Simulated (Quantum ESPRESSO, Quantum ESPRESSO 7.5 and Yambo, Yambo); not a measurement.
**Mg2Ge (Fm-3m): a self-consistent loop beyond G0W0, cycle by cycle**

Aim: iterate the self-energy on Mg2Ge (Fm-3m) and follow the gap from cycle to cycle.

Method: PBE and many-body steps on it, plane waves, in Quantum ESPRESSO 7.5 and Yambo 5.3.0.

Report form: the programs' logs are mostly left out.

The database entry behind the starting cell differs from later determinations by our own check (0.1 to 0.3 % short, probably kX units), so it need not match the best structure at ambient conditions.

## (1) Starting point

Symmetry: Fm-3m, No. 225, cubic system. Conventional cell: a = 6.378 Å, b = 6.378 Å, c = 6.378 Å, α = 90.00°, β = 90.00°, γ = 90.00°. Nearest to Mg lie 4 Ge at 2.76 Å. Nearest to Ge lie 8 Mg at 2.76 Å. Farther neighbours are not listed.

The cell and positions come from the Crystallography Open Database and are kept as given unless a step says otherwise.

## (2) Empty states on the mesh, 4×4×4 mesh, 116 bands

This step: Quantum ESPRESSO 7.5; DFT, PBE, plane waves, norm-conserving pseudopotentials.

The sums over transitions need many empty states on a uniform mesh; this step solves for them.

The input, pw.in:

```
&control
  calculation = 'nscf'
  prefix = 'x'
  outdir = 'o'
  pseudo_dir = 'pseudo'
/
&system
  ibrav = 0
  nat = 3
  ntyp = 2
  ecutwfc = 116.0
  nbnd = 116
  force_symmorphic = .true.
/
&electrons
  conv_thr = 1e-9
  electron_maxstep = 80
  diago_full_acc = .true.
  diago_thr_init = 5e-6
/
ATOMIC_SPECIES
  Mg 24.305 Mg.upf
  Ge 72.63 Ge.upf
CELL_PARAMETERS angstrom
  0.0000000000 3.1890000000 3.1890000000
  3.1890000000 0.0000000000 3.1890000000
  3.1890000000 3.1890000000 -0.0000000000
ATOMIC_POSITIONS crystal
  Mg 0.2500000000 0.2500000000 0.2500000000
  Mg 0.7500000000 0.7500000000 0.7500000000
  Ge 0.0000000000 0.0000000000 0.0000000000
K_POINTS automatic
  4 4 4 0 0 0
```

Started as:

```sh
> OMP_NUM_THREADS=1 mpirun -n 4 pw.x -nk 4 -in pw.in > pw.out
```

The job ended after 13 s (4 MPI ranks of Arm Neoverse V2, shared host; peak memory 0.62 GiB; 53 s of CPU time).

Numbers from this step:

```yaml
gap: 0.1347 eV
k_of_the_valence_top: 0, 0, 0
k_of_the_conduction_bottom: 0, -0.5, -0.5
least_direct_gap: 1.045 eV
k_points_computed: 8
lowest_point_of_the_top_converged_band_above_the_valence_top: 63.8229 eV
```

On this mesh the gap is 0.135 eV.

The density comes from a self-consistent run that is not shown.

## (3) Conversion and set-up

This step: Yambo 5.3.0; conversion and set-up on PBE, plane waves, norm-conserving pseudopotentials.

The states are converted to the many-body program's format and the q mesh is built.

Started as:

```sh
> (cd o/x.save; p2y > p2y.log; mv SAVE ../..); yambo > setup.log
```

## (4) G0W0

G0W0 replaces the xc potential by the self-energy, built once from these orbitals. Only a window of levels is corrected, while the sums run over the empty bands that the input names.

This step: G0W0 on PBE, plane waves, norm-conserving pseudopotentials.

The input, gw1.in:

```
HF_and_locXC
gw0
dyson
ppa
em1d
rim_cut
RandQpts= 1000000
RandGvec= 1 RL
EXXRLvcs= 116 Ry
VXCRLvcs= 464 Ry
Chimod= "HARTREE"
% BndsRnXp
 1 | 116 |
%
NGsBlkXp= 11 Ry
% LongDrXp
 1 | 1 | 1 |
%
% GbndRnge
 1 | 116 |
%
DysSolver= "n"
ExtendOut
PPAPntXp= 27.21138 eV
% QPkrange
 1 | 1 | 20 | 23 |
 7 | 7 | 20 | 23 |
%
```

Started as:

```sh
> OMP_NUM_THREADS=1 mpirun -n 4 yambo -F gw1.in -J gw1 -C gw1 > gw1.log
```

This step gave:

| Property | Result |
| --- | --- |
| G0W0 gap on the points computed | 0.4303 eV |
| starting gap on the mesh | 0.1347 eV |
| k of the valence top | 0, 0, 0 |
| k of the conduction bottom | 0, -0.5, -0.5 |
| least direct G0W0 gap on the computed points | 1.615 eV |
| Z at the valence top | 0.7763 |
| Z at the conduction bottom | 0.7885 |

The gap on the mesh goes from 0.13 eV to 0.43 eV, a correction of +0.30 eV.

## (5) evGW0, cycle 1

This step: evGW0 on PBE, plane waves, norm-conserving pseudopotentials.

gw3.in, as its differences from gw1.in of step 4:

```diff
@@ -25,4 +25,4 @@
 % QPkrange
- 1 | 1 | 20 | 23 |
- 7 | 7 | 20 | 23 |
+ 1 | 8 | 18 | 26 |
 %
+GfnQPdb= "E < ./gw2/ndb.QP"
```

Started as:

```sh
> OMP_NUM_THREADS=1 mpirun -n 4 yambo -F gw3.in -J gw3,gw1_W -C gw3 > gw3.log
```

Numbers from this step:

| Property | Result |
| --- | --- |
| quasiparticle gap on the mesh | 0.4615 eV |
| gap of the density functional on the mesh | 0.1347 eV |
| k of the valence top | 0, 0, 0 |
| k of the conduction bottom | 0, -0.5, -0.5 |
| least direct quasiparticle gap on the computed points | 1.674 eV |
| Z at the valence top | 0.7786 |
| Z at the conduction bottom | 0.7940 |

Against G0W0 in Yambo (4×4×4 mesh, 116 bands, screening to 149.7 eV, Godby-Needs plasmon pole), the gap moves by +0.031 eV.

The program's own table gives 0.522 eV, which is too large where the input levels are shifted: this version takes Σc at the unshifted level E₀, yet steps from the shifted one. The value above is the Newton step from E₀, E₀ + Z(Σc + Σx − Vxc), rebuilt from the printed columns.

## (6) evGW0, cycle 2

The corrected levels of the last cycle go back in.

gw4.in, as its differences from gw3.in of step 5:

```diff
@@ -27,2 +27,2 @@
 %
-GfnQPdb= "E < ./gw2/ndb.QP"
+GfnQPdb= "E < ./gw3_fix/ndb.QP"
```

Started as:

```sh
> OMP_NUM_THREADS=1 mpirun -n 4 yambo -F gw4.in -J gw4,gw1_W -C gw4 > gw4.log
```

This step gave:

```
quasiparticle gap on the mesh                         : 0.4642 eV
gap of the density functional on the mesh             : 0.1347 eV
k of the valence top                                  : 0, 0, 0
k of the conduction bottom                            : 0, -0.5, -0.5
least direct quasiparticle gap on the computed points : 1.680 eV
```

Against the cycle before, the gap moves by +0.003 eV.

The program's own table gives 0.531 eV, which is too large where the input levels are shifted: this version takes Σc at the unshifted level E₀, yet steps from the shifted one. The value above is the Newton step from E₀, E₀ + Z(Σc + Σx − Vxc), rebuilt from the printed columns.

## (7) evGW, cycle 1

This step: evGW on PBE, plane waves, norm-conserving pseudopotentials.

gw5.in, as its differences from gw4.in of step 6:

```diff
@@ -27,2 +27,3 @@
 %
-GfnQPdb= "E < ./gw3_fix/ndb.QP"
+GfnQPdb= "E < ./gw2/ndb.QP"
+XfnQPdb= "E < ./gw2/ndb.QP"
```

Started as:

```sh
> OMP_NUM_THREADS=1 mpirun -n 4 yambo -F gw5.in -J gw5 -C gw5 > gw5.log
```

Numbers from this step:

```yaml
quasiparticle_gap_on_the_mesh: 0.5049 eV
gap_of_the_density_functional_on_the_mesh: 0.1347 eV
k_of_the_valence_top: 0, 0, 0
k_of_the_conduction_bottom: 0, -0.5, -0.5
least_direct_quasiparticle_gap_on_the_computed_points: 1.719 eV
```

Against G0W0 in Yambo (4×4×4 mesh, 116 bands, screening to 149.7 eV, Godby-Needs plasmon pole), the gap moves by +0.075 eV.

The program's own table gives 0.563 eV, which is too large where the input levels are shifted: this version takes Σc at the unshifted level E₀, yet steps from the shifted one. The value above is the Newton step from E₀, E₀ + Z(Σc + Σx − Vxc), rebuilt from the printed columns.

## (8) evGW, cycle 2

gw6.in, as its differences from gw5.in of step 7:

```diff
@@ -27,3 +27,3 @@
 %
-GfnQPdb= "E < ./gw2/ndb.QP"
-XfnQPdb= "E < ./gw2/ndb.QP"
+GfnQPdb= "E < ./gw5_fix/ndb.QP"
+XfnQPdb= "E < ./gw5_fix/ndb.QP"
```

Started as:

```sh
> OMP_NUM_THREADS=1 mpirun -n 4 yambo -F gw6.in -J gw6 -C gw6 > gw6.log
```

Numbers from this step:

- quasiparticle gap on the mesh: 0.5236 eV
- gap of the density functional on the mesh: 0.1347 eV
- k of the valence top: 0, 0, 0
- k of the conduction bottom: 0, -0.5, -0.5
- least direct quasiparticle gap on the computed points: 1.743 eV

Against the cycle before, the gap moves by +0.019 eV.

The program's own table gives 0.595 eV, which is too large where the input levels are shifted: this version takes Σc at the unshifted level E₀, yet steps from the shifted one. The value above is the Newton step from E₀, E₀ + Z(Σc + Σx − Vxc), rebuilt from the printed columns.

## (9) evGW, cycle 3

gw7.in, as its differences from gw6.in of step 8:

```diff
@@ -27,3 +27,3 @@
 %
-GfnQPdb= "E < ./gw5_fix/ndb.QP"
-XfnQPdb= "E < ./gw5_fix/ndb.QP"
+GfnQPdb= "E < ./gw6_fix/ndb.QP"
+XfnQPdb= "E < ./gw6_fix/ndb.QP"
```

Started as:

```sh
> OMP_NUM_THREADS=1 mpirun -n 4 yambo -F gw7.in -J gw7 -C gw7 > gw7.log
```

Numbers from this step:

```
quasiparticle gap on the mesh                         : 0.5288 eV
gap of the density functional on the mesh             : 0.1347 eV
k of the valence top                                  : 0, 0, 0
k of the conduction bottom                            : 0, -0.5, -0.5
least direct quasiparticle gap on the computed points : 1.749 eV
```

Against the cycle before, the gap moves by +0.005 eV.

The program's own table gives 0.603 eV, which is too large where the input levels are shifted: this version takes Σc at the unshifted level E₀, yet steps from the shifted one. The value above is the Newton step from E₀, E₀ + Z(Σc + Σx − Vxc), rebuilt from the printed columns.

## (10) Side by side

| run | mesh | bands | screening cutoff (eV) | DFT gap (eV) | gap on the mesh (eV) | direct (eV) |
| --- | --- | --- | --- | --- | --- | --- |
| G0W0 | 4×4×4 | 116 | 149.7 | 0.135 | 0.430 | 1.615 |
| evGW0, cycle 1 | 4×4×4 | 116 | 149.7 | 0.135 | 0.461 | 1.674 |
| evGW0, cycle 2 | 4×4×4 | 116 | 149.7 | 0.135 | 0.464 | 1.680 |
| evGW, cycle 1 | 4×4×4 | 116 | 149.7 | 0.135 | 0.505 | 1.719 |
| evGW, cycle 2 | 4×4×4 | 116 | 149.7 | 0.135 | 0.524 | 1.743 |
| evGW, cycle 3 | 4×4×4 | 116 | 149.7 | 0.135 | 0.529 | 1.749 |

## (11) What came out

| Quantity | Value |
| --- | --- |
| G0W0 | 0.430 eV |
| evGW0, cycle 1 | 0.461 eV |
| evGW0, cycle 2 | 0.464 eV |
| evGW, cycle 1 | 0.505 eV |
| evGW, cycle 2 | 0.524 eV |
| evGW, cycle 3 | 0.529 eV |
| known limits | not at the basis limit; no spin-orbit coupling; coarse k mesh |

What this shows: evGW0 ends at 0.46 eV, +0.03 eV from G0W0, after 2 cycles; the last moved the gap by 0.003 eV. evGW ends at 0.53 eV, +0.10 eV from G0W0, after 3 cycles; the last moved the gap by 0.005 eV. Bands and cutoff are finite, so the gap is not at the basis limit. The miss can reach some tenths of an eV and take either sign; the mesh is an error of its own. The 4×4×4 mesh is coarse for this cell, which bears on the long-range parts of exchange and screening. The many-body steps are scalar-relativistic: spin-orbit coupling is not in them.

[Paths, hosts, dates, memory and timing lines, banners, echoed tables and standing remarks are left out of the program output.]

[Logs are printed without paths, hosts, clocks, repeated set-up lines and the standing remarks that a program may print on its own settings, such as how far it seeks lower states.]

[Runs of the session that timed out or met a known fault of the program may be left out.]

[Hosts, paths, dates, database ids (printed as entryN), source tags and the programs' standing remarks are cut or masked in the printed files.]
